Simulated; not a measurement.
Computed results, one entry a study. Some values are withheld and marked by numbers in brackets.

### BaS (Fm-3m): phonons and vibrational spectra

It takes space group Fm-3m (No. 225, cubic). Conventional cell: a = 6.429 Å, b = 6.429 Å, c = 6.429 Å, α = 90.00°, β = 90.00°, γ = 90.00°. Nearest to Ba lie 6 S at 3.21 Å. Nearest to S lie 6 Ba at 3.21 Å. Farther neighbours and most contacts between anions are not listed.

```
method                                                  : DFT PBE, scalar-relativistic, plane waves, PAW; PAW set soft_1
program                                                 : unnamed code
settings of one run                                     : cutoff 420 eV, 8×8×8 k-mesh, fixed occupations, PAW set soft 1
cost                                                    : 3 runs, 13 s in all on 4 threads of Arm Neoverse V2, shared host (the runs of this entry)
notes                                                   : Spin-orbit coupling is left out, which can matter for the heavy elements here. These are harmonic frequencies at zero temperature: anharmonic shifts, linewidths and thermal expansion are left out.
space group after relaxation (within 0.01 Å)            : Fm-3m
volume per atom                                         : 33.2 Å³
gap on the k-mesh                                       : 2.23 eV
highest optical mode at the zone centre (no LO-TO term) : 135 cm⁻¹
top of the zone-centre spectrum with the field          : [1]
lowest optical zone-centre mode                         : 135 cm⁻¹
mean high-frequency dielectric constant                 : 4.74
mean static dielectric constant                         : 15.3
largest Born charge (third of the trace)                : 2.60 e
imaginary modes at Γ (the only wavevector solved)       : none
```

**Question.** What are the withheld values?

[1] top of the zone-centre spectrum with the field (BaS (Fm-3m)): 243 cm⁻¹. With the macroscopic field of the longitudinal modes the top of the zone-centre spectrum lies at 243 cm⁻¹, against 135 cm⁻¹ without it.

[Logs are printed without paths, hosts, clocks, repeated set-up lines and the standing remarks that a program may print on its own settings, such as how far it seeks lower states.]

[Hosts, paths, dates, database ids (printed as entryN), source tags and the programs' standing remarks are cut or masked in the printed files.]
